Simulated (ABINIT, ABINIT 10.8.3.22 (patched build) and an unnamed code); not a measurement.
# Do two plane-wave codes agree on LiF (Griceite)?

At matched settings, how closely do two programs agree for LiF (Griceite)?

Calculated with ABINIT 10.8.3.22 (patched build) and the unnamed code; LDA and many-body steps on it, plane waves.

## (1) Set-up

It takes space group Fm-3m (No. 225, cubic). Conventional cell: a = 4.028 Å, b = 4.028 Å, c = 4.028 Å, α = 90.00°, β = 90.00°, γ = 90.00°. Li has 6 F at 2.01 Å nearest. F has 6 Li at 2.01 Å nearest. Farther neighbours and most contacts between anions are not listed.

As a file:

```cif
data_structure
_symmetry_space_group_name_H-M 'P 1'
_symmetry_Int_Tables_number 1
_cell_length_a 2.8482
_cell_length_b 2.8482
_cell_length_c 2.8482
_cell_angle_alpha 60.000
_cell_angle_beta 60.000
_cell_angle_gamma 60.000
_cell_volume 16.34
loop_
_atom_site_label
_atom_site_type_symbol
_atom_site_fract_x
_atom_site_fract_y
_atom_site_fract_z
_atom_site_occupancy
Li1 Li 0.00000 0.00000 0.00000 1
F2 F 0.50000 0.50000 0.50000 1
```

The cell and positions come from the Crystallography Open Database and are kept as given unless a step says otherwise.

## (2) Empty states on the mesh, 6×6×6 mesh, 57 bands

This step: ABINIT 10.8.3.22 (patched build); DFT, LDA, plane waves, norm-conserving pseudopotentials.

The sums over transitions need many empty states on a uniform mesh; this step solves for them.

run.abi reads:

```
acell 3*1.0 Angstrom
rprim 
  0.000000000000 2.014000000000 2.014000000000
  2.014000000000 0.000000000000 2.014000000000
  2.014000000000 2.014000000000 -0.000000000000
ntypat 2
znucl 3 9
natom 2
typat 1 2
xred 
  0.000000000000 0.000000000000 0.000000000000
  0.500000000000 0.500000000000 0.500000000000
pp_dirpath "pseudos"
pseudos "Li.upf, F.upf"
ecut 36
ngkpt 6 6 6
nshiftk 1
shiftk 0 0 0
kptopt 1
chksymbreak 0
iscf -2
irdden 1
istwfk *1
nband 57
nbdbuf 4
tolwfr 1e-09
nstep 60
prtvol 0
indata_prefix "in"
outdata_prefix "out"
tmpdata_prefix "tmp"
```

Launch:

```console
> abinit run.abi > log
```

Numbers of over 12 decimals in the logs are rounded to 6 here.

Log:

```text
.Version 10.8.3.22 of ABINIT. v10.8.2 released Aug 2026.

 Symmetries : space group Fm -3 m (#225); Bravais cF (face-center cubic)
[... echo of the input left out ...]
== DATASET  1 ==================================================================
-   mpi_nproc: 1, omp_nthreads: -1 (-1 if OMP is not activated)

--- !DatasetInfo
iteration_state: {dtset: 1, }
dimensions: {natom: 2, nkpt: 16, mband: 57, nsppol: 1, nspinor: 1, nspden: 1, mpw: 1158, }
cutoff_energies: {ecut:  36.0, pawecutdg:  -1.0, }
[...]
3.49456    3.49456    3.53143    3.53143    3.53143    3.55308    3.59466    3.59466
   3.59466    3.62276    3.62276    3.62276    3.64098    3.64098    3.66344    3.75258
   3.75272
 prteigrs : prtvol=0 or 1, do not print more k-points.

== END DATASET(S) ==============================================================
================================================================================

 -outvars: echo values of variables after computation  --------
            nband          57
             nkpt          16
          spgroup         225
 [... the other variables as echoed above ...]

 Calculation completed.
```

Run time: 16 s. Hardware: 1 MPI rank of Arm Neoverse V1, shared host; peak memory 0.07 GiB.

This step gave:

| Property | Result |
| --- | --- |
| gap | 8.864 eV |
| k of the valence top | 0, 0, 0 |
| k of the conduction bottom | 0, 0, 0 |
| least direct gap | 8.864 eV |
| k points computed | 16 |
| lowest point of the top converged band, above the valence top | 100.4416 eV |

On this mesh the gap is 8.864 eV.

The density comes from a self-consistent run that is not shown.

## (3) Screening, 6×6×6 mesh, 24 bands, screening to 141.5 eV

The RPA dielectric matrix is built and inverted for each q.

This step: RPA screening on LDA, plane waves, norm-conserving pseudopotentials.

run.abi: that of step 2 with these lines changed.

```diff
@@ -20,10 +20,11 @@
 chksymbreak 0
-iscf -2
-irdden 1
 istwfk *1
-nband 57
-nbdbuf 4
-tolwfr 1e-09
-nstep 60
-prtvol 0
+occopt 1
+irdwfk 1
+optdriver 3
+nband 24
+ecuteps 5.2
+inclvkb 2
+awtr 1
+symchi 1
 indata_prefix "in"
```

Launch:

```console
> abinit run.abi > log
```

Log:

```text
.Version 10.8.3.22 of ABINIT. v10.8.2 released Aug 2026.

 Symmetries : space group Fm -3 m (#225); Bravais cF (face-center cubic)
[... echo of the input left out ...]
== DATASET  1 ==================================================================
-   mpi_nproc: 1, omp_nthreads: -1 (-1 if OMP is not activated)

--- !DatasetInfo
iteration_state: {dtset: 1, }
dimensions: {natom: 2, nkpt: 16, mband: 24, nsppol: 1, nspinor: 1, nspden: 1, mpw: 1158, }
cutoff_energies: {ecut:  36.0, pawecutdg:  -1.0, }
electrons: {nelect:   1.00000000E+01, charge:   0.00000000E+00, occopt:   1.00000000E+00, tsmear:   1.00000000E-02, }

 SCREENING: Calculation of the susceptibility and dielectric matrices

 Based on a program developped by R.W. Godby, V. Olevano, G. Onida, and L. Reining.
 Incorporated in ABINIT by V. Olevano, G.-M. Rignanese, and M. Torrent.
.Using double precision arithmetic ; gwpc =  8

[... cell and pseudopotentials left out ...]
--------------------------------------------------------------------------------

 ==== K-mesh for the wavefunctions ====
 Number of points in the irreducible wedge :    16
[... list of points left out ...]
 Together with 48 symmetry operations and time-reversal symmetry
 yields   216 points in the full Brillouin Zone.

 ==== Q-mesh for the screening function ====
 Number of points in the irreducible wedge :    16
[... list of points left out ...]
 Together with 48 symmetry operations and time-reversal symmetry
 yields   216 points in the full Brillouin Zone.

 setmesh: FFT mesh size selected  =    20x   20x   20
          total number of points  =         8000

 vcoul_init : cutoff-mode = AUXILIARY_FUNCTION
 q-points for optical limit:   1
     1)      0.000010    0.000020    0.000030

- screening: taking advantage of time-reversal symmetry
- Maximum band index for partially occupied states nbvw = 5
- Remaining bands to be divided among processors   nbcw = 19
- Number of bands treated by each node ~19

 Number of electrons calculated from density =   10.0000; Expected =   10.0000
 average of density, n =  0.090697
 r_s =    1.3807
 omega_plasma =   29.0505 [eV]

 calculating chi0 at frequencies [eV] :
  1    0.000000E+00    0.000000E+00
  2    0.000000E+00    2.905047E+01

--------------------------------------------------------------------------------
  q-point number  1        q = ( 0.000000, 0.000000, 0.000000) [r.l.u.]
--------------------------------------------------------------------------------
[... chi0 elements left out ...]
 For q-point:  0.000010 0.000020 0.000030
  dielectric constant =   2.0220
  dielectric constant without local fields =   2.1142

  Average fulfillment of the sum rule on Im[epsilon] for q-point    1 :     35.98  [%]
[... wings left out ...]
  q-point number  2        q = ( 0.166667, 0.000000, 0.000000) [r.l.u.]
--------------------------------------------------------------------------------
[... chi0 elements left out ...]
  Average fulfillment of the sum rule on Im[epsilon] for q-point    2 :     63.66  [%]

 [... 14 further q-points ...]
```

It took 14 s on 1 MPI rank; peak memory 0.11 GiB.

This step gave:

```yaml
eps_infinity_with_local_fields_on_this_mesh_along_the_program_s_q_direction: 2.022
the_same_without_local_fields: 2.114
plasma_frequency: 29.05 eV
plane_waves_in_the_screening_matrix: 59
```

Local fields lower ε∞ by 4 %.

## (4) ABINIT, norm-conserving, Godby-Needs plasmon pole

The self-energy is evaluated for the states that the input lists, and the levels follow from it, in one-shot runs by the linearised quasiparticle equation.

This step: G0W0 on LDA, plane waves, norm-conserving pseudopotentials.

run.abi: that of step 3 with these lines changed.

```diff
@@ -23,8 +23,15 @@
 irdwfk 1
-optdriver 3
+optdriver 4
 nband 24
+gwcalctyp 0
+ecutsigx 36
+symsigma 1
+nkptgw 1
+kptgw 
+  0.0000000000 0.0000000000 0.0000000000
+bdgw 
+  3 9
 ecuteps 5.2
-inclvkb 2
-awtr 1
-symchi 1
+irdscr 1
+ppmodel 1
 indata_prefix "in"
```

Launch:

```console
> abinit run.abi > log
```

Log:

```text
.Version 10.8.3.22 of ABINIT. v10.8.2 released Aug 2026.

 Symmetries : space group Fm -3 m (#225); Bravais cF (face-center cubic)
[... echo of the input left out ...]
== DATASET  1 ==================================================================
-   mpi_nproc: 1, omp_nthreads: -1 (-1 if OMP is not activated)

--- !DatasetInfo
iteration_state: {dtset: 1, }
dimensions: {natom: 2, nkpt: 16, mband: 24, nsppol: 1, nspinor: 1, nspden: 1, mpw: 1158, }
cutoff_energies: {ecut:  36.0, pawecutdg:  -1.0, }
electrons: {nelect:   1.00000000E+01, charge:   0.00000000E+00, occopt:   1.00000000E+00, tsmear:   1.00000000E-02, }

 SIGMA: Calculation of the GW corrections

 Based on a program developped by R.W. Godby, V. Olevano, G. Onida, and L. Reining.
 Incorporated in ABINIT by V. Olevano, G.-M. Rignanese, and M. Torrent.
.Using double precision arithmetic ; gwpc =  8

[... cell and pseudopotentials left out ...]
--------------------------------------------------------------------------------

 ==== K-mesh for the wavefunctions ====
 Number of points in the irreducible wedge :    16
[... list of points left out ...]
 Together with 48 symmetry operations and time-reversal symmetry
 yields   216 points in the full Brillouin Zone.

 ==== Q-mesh for screening function ====
 Number of points in the irreducible wedge :    16
[... list of points left out ...]
 Together with 48 symmetry operations and time-reversal symmetry
 yields   216 points in the full Brillouin Zone.

 vcoul_init : cutoff-mode = AUXILIARY_FUNCTION
 q-points for optical limit:   1
     1)      0.000010    0.000020    0.000030
 setmesh: FFT mesh size selected  =    30x   30x   30
          total number of points  =        27000

 Number of electrons calculated from density =   10.0000; Expected =   10.0000
 average of density, n =  0.090697
 r_s =    1.3807
 omega_plasma =   29.0505 [eV]

 === KS Band Gaps ===
  >>>> For spin  1
   Minimum direct gap =   8.8641 [eV], located at k-point      :   0.0000  0.0000  0.0000
   Fundamental gap    =   8.8641 [eV], Top of valence bands at :   0.0000  0.0000  0.0000
                                       Bottom of conduction at :   0.0000  0.0000  0.0000
 SIGMA fundamental parameters:
 PLASMON POLE MODEL  1
 number of plane-waves for SigmaX                 1139
 number of plane-waves for SigmaC and W             59
 number of plane-waves for wavefunctions          1139
 number of bands                                    24
 number of independent spin polarizations            1
 number of spinorial components                      1
 number of k-points in IBZ                          16
 number of q-points in IBZ                          16
 number of symmetry operations                      48
 number of k-points in BZ                          216
 number of q-points in BZ                          216
 number of frequencies for dSigma/dE                 9
 frequency step for dSigma/dE [eV]                0.25
 number of omega for Sigma on real axis              0
 max omega for Sigma on real axis  [eV]           0.00
 zcut for avoiding poles [eV]                     0.10

 EPSILON^-1 parameters (SCR file):
 dimension of the eps^-1 matrix on file             59
 dimension of the eps^-1 matrix used                59
 number of plane-waves for wavefunctions          1139
 number of bands                                    24
 number of q-points in IBZ                          16
 number of frequencies                               2
 number of real frequencies                          1
 number of imag frequencies                          1

 matrix elements of self-energy operator (all in [eV])

 Perturbative Calculation

--- !SelfEnergy_ee
iteration_state: {dtset: 1, }
kpoint     : [   0.000,    0.000,    0.000, ]
spin       : 1
KS_gap     :    8.864
QP_gap     :   13.529
Delta_QP_KS:    4.665
data: !SigmaeeData |
     Band     E0 <VxcDFT>   SigX SigC(E0)      Z dSigC/dE  Sig(E)    E-E0       E
        3  -1.366 -22.703 -30.606   4.948   0.827  -0.209 -25.146  -2.443  -3.809
        4  -1.366 -22.703 -30.606   4.948   0.827  -0.209 -25.146  -2.443  -3.809
        5  -1.366 -22.703 -30.606   4.948   0.827  -0.209 -25.146  -2.443  -3.809
        6   7.499 -12.219  -6.791  -2.931   0.890  -0.124  -9.997   2.221   9.720
        7  22.133 -10.804  -3.125  -3.776   0.881  -0.135  -7.364   3.440  25.573
        8  22.133 -10.804  -3.125  -3.776   0.881  -0.135  -7.364   3.440  25.573
        9  22.133 -10.804  -3.125  -3.776   0.881  -0.135  -7.364   3.440  25.573

== END DATASET(S) ==============================================================
================================================================================

 -outvars: echo values of variables after computation  --------
           etotal      0.0000000000E+00
            nband          24
             nkpt          16
          spgroup         225
 [... the other variables as echoed above ...]

 Calculation completed.
```

It took 2.4 s on 1 MPI rank; peak memory 0.13 GiB.

This step gave:

* G0W0 gap on the points computed: 13.53 eV
* starting gap on the mesh: 8.864 eV
* k of the valence top: 0, 0, 0
* k of the conduction bottom: 0, 0, 0
* Z at the valence top: 0.827
* Z at the conduction bottom: 0.89
* least direct G0W0 gap on the computed points: 13.53 eV

The gap on the mesh goes from 8.86 eV to 13.53 eV, a correction of +4.66 eV.

## (5) Screening, 6×6×6 mesh, 24 bands, screening to 141.5 eV

This step: RPA screening on LDA, plane waves, norm-conserving pseudopotentials.

run.abi: that of step 4 with these lines changed.

```diff
@@ -23,15 +23,14 @@
 irdwfk 1
-optdriver 4
+optdriver 3
 nband 24
-gwcalctyp 0
-ecutsigx 36
-symsigma 1
-nkptgw 1
-kptgw 
-  0.0000000000 0.0000000000 0.0000000000
-bdgw 
-  3 9
 ecuteps 5.2
-irdscr 1
-ppmodel 1
+inclvkb 2
+awtr 1
+symchi 1
+gwcalctyp 2
+nfreqre 16
+freqremax 40 eV
+nfreqim 8
+spmeth 1
+nomegasf 120
 indata_prefix "in"
```

Launch:

```console
> abinit run.abi > log
```

Log:

```text
.Version 10.8.3.22 of ABINIT. v10.8.2 released Aug 2026.

 Symmetries : space group Fm -3 m (#225); Bravais cF (face-center cubic)
[... echo of the input left out ...]
== DATASET  1 ==================================================================
-   mpi_nproc: 1, omp_nthreads: -1 (-1 if OMP is not activated)

--- !DatasetInfo
iteration_state: {dtset: 1, }
dimensions: {natom: 2, nkpt: 16, mband: 24, nsppol: 1, nspinor: 1, nspden: 1, mpw: 1158, }
cutoff_energies: {ecut:  36.0, pawecutdg:  -1.0, }
electrons: {nelect:   1.00000000E+01, charge:   0.00000000E+00, occopt:   1.00000000E+00, tsmear:   1.00000000E-02, }

 SCREENING: Calculation of the susceptibility and dielectric matrices

 Based on a program developped by R.W. Godby, V. Olevano, G. Onida, and L. Reining.
 Incorporated in ABINIT by V. Olevano, G.-M. Rignanese, and M. Torrent.
.Using double precision arithmetic ; gwpc =  8

[... cell and pseudopotentials left out ...]
--------------------------------------------------------------------------------

 ==== K-mesh for the wavefunctions ====
 Number of points in the irreducible wedge :    16
[... list of points left out ...]
 Together with 48 symmetry operations and time-reversal symmetry
 yields   216 points in the full Brillouin Zone.

 ==== Q-mesh for the screening function ====
 Number of points in the irreducible wedge :    16
[... list of points left out ...]
 Together with 48 symmetry operations and time-reversal symmetry
 yields   216 points in the full Brillouin Zone.

 setmesh: FFT mesh size selected  =    20x   20x   20
          total number of points  =         8000

 vcoul_init : cutoff-mode = AUXILIARY_FUNCTION
 q-points for optical limit:   1
     1)      0.000010    0.000020    0.000030

- screening: taking advantage of time-reversal symmetry
- Maximum band index for partially occupied states nbvw = 5
- Remaining bands to be divided among processors   nbcw = 19
- Number of bands treated by each node ~19

 Number of electrons calculated from density =   10.0000; Expected =   10.0000
 average of density, n =  0.090697
 r_s =    1.3807
 omega_plasma =   29.0505 [eV]

 calculating chi0 at frequencies [eV] :
  1    0.000000E+00    0.000000E+00
  2    2.666667E+00    0.000000E+00
  3    5.333333E+00    0.000000E+00
[...]
23    0.000000E+00    7.398648E+01
 24    0.000000E+00    1.041738E+02

--------------------------------------------------------------------------------
  q-point number  1        q = ( 0.000000, 0.000000, 0.000000) [r.l.u.]
--------------------------------------------------------------------------------
[... chi0 elements left out ...]
  [... further frequencies ...]

 No. of calculated frequencies >  15, stop printing
 For q-point:  0.000010 0.000020 0.000030
  dielectric constant =   2.0230
  dielectric constant without local fields =   2.1153

  Average fulfillment of the sum rule on Im[epsilon] for q-point    1 :     35.97  [%]
[... wings left out ...]
  q-point number  2        q = ( 0.166667, 0.000000, 0.000000) [r.l.u.]
--------------------------------------------------------------------------------
[... chi0 elements left out ...]
  [... further frequencies ...]

 No. of calculated frequencies >  15, stop printing
  Average fulfillment of the sum rule on Im[epsilon] for q-point    2 :     63.66  [%]

 [... 14 further q-points ...]
```

The job ended after 17 s (1 MPI rank; peak memory 0.12 GiB).

This step gave:

```
ε∞ with local fields, on this mesh, along the program's q direction : 2.023
the same without local fields                                       : 2.115
plasma frequency                                                    : 29.05 eV
plane waves in the screening matrix                                 : 59
```

[end of part 1 of 2]

[Paths, hosts, dates, memory and timing lines, banners, echoed tables and standing remarks are left out of the program output.]

[Logs are printed without paths, hosts, clocks, repeated set-up lines and the standing remarks that a program may print on its own settings, such as how far it seeks lower states.]

[Runs of the session that timed out or met a known fault of the program may be left out.]

[Hosts, paths, dates, database ids (printed as entryN), source tags and the programs' standing remarks are cut or masked in the printed files.]

[G0W0 gaps are taken among the corrected bands and points alone; a level outside them can change the order at an edge.]

[Where the unnamed code stands beside ABINIT at settings called matched, ABINIT's density can come from a denser mesh and the files from another edition; pairs whose starting gaps differed by over 0.03 eV were left out, so agreement reads better than it is.]
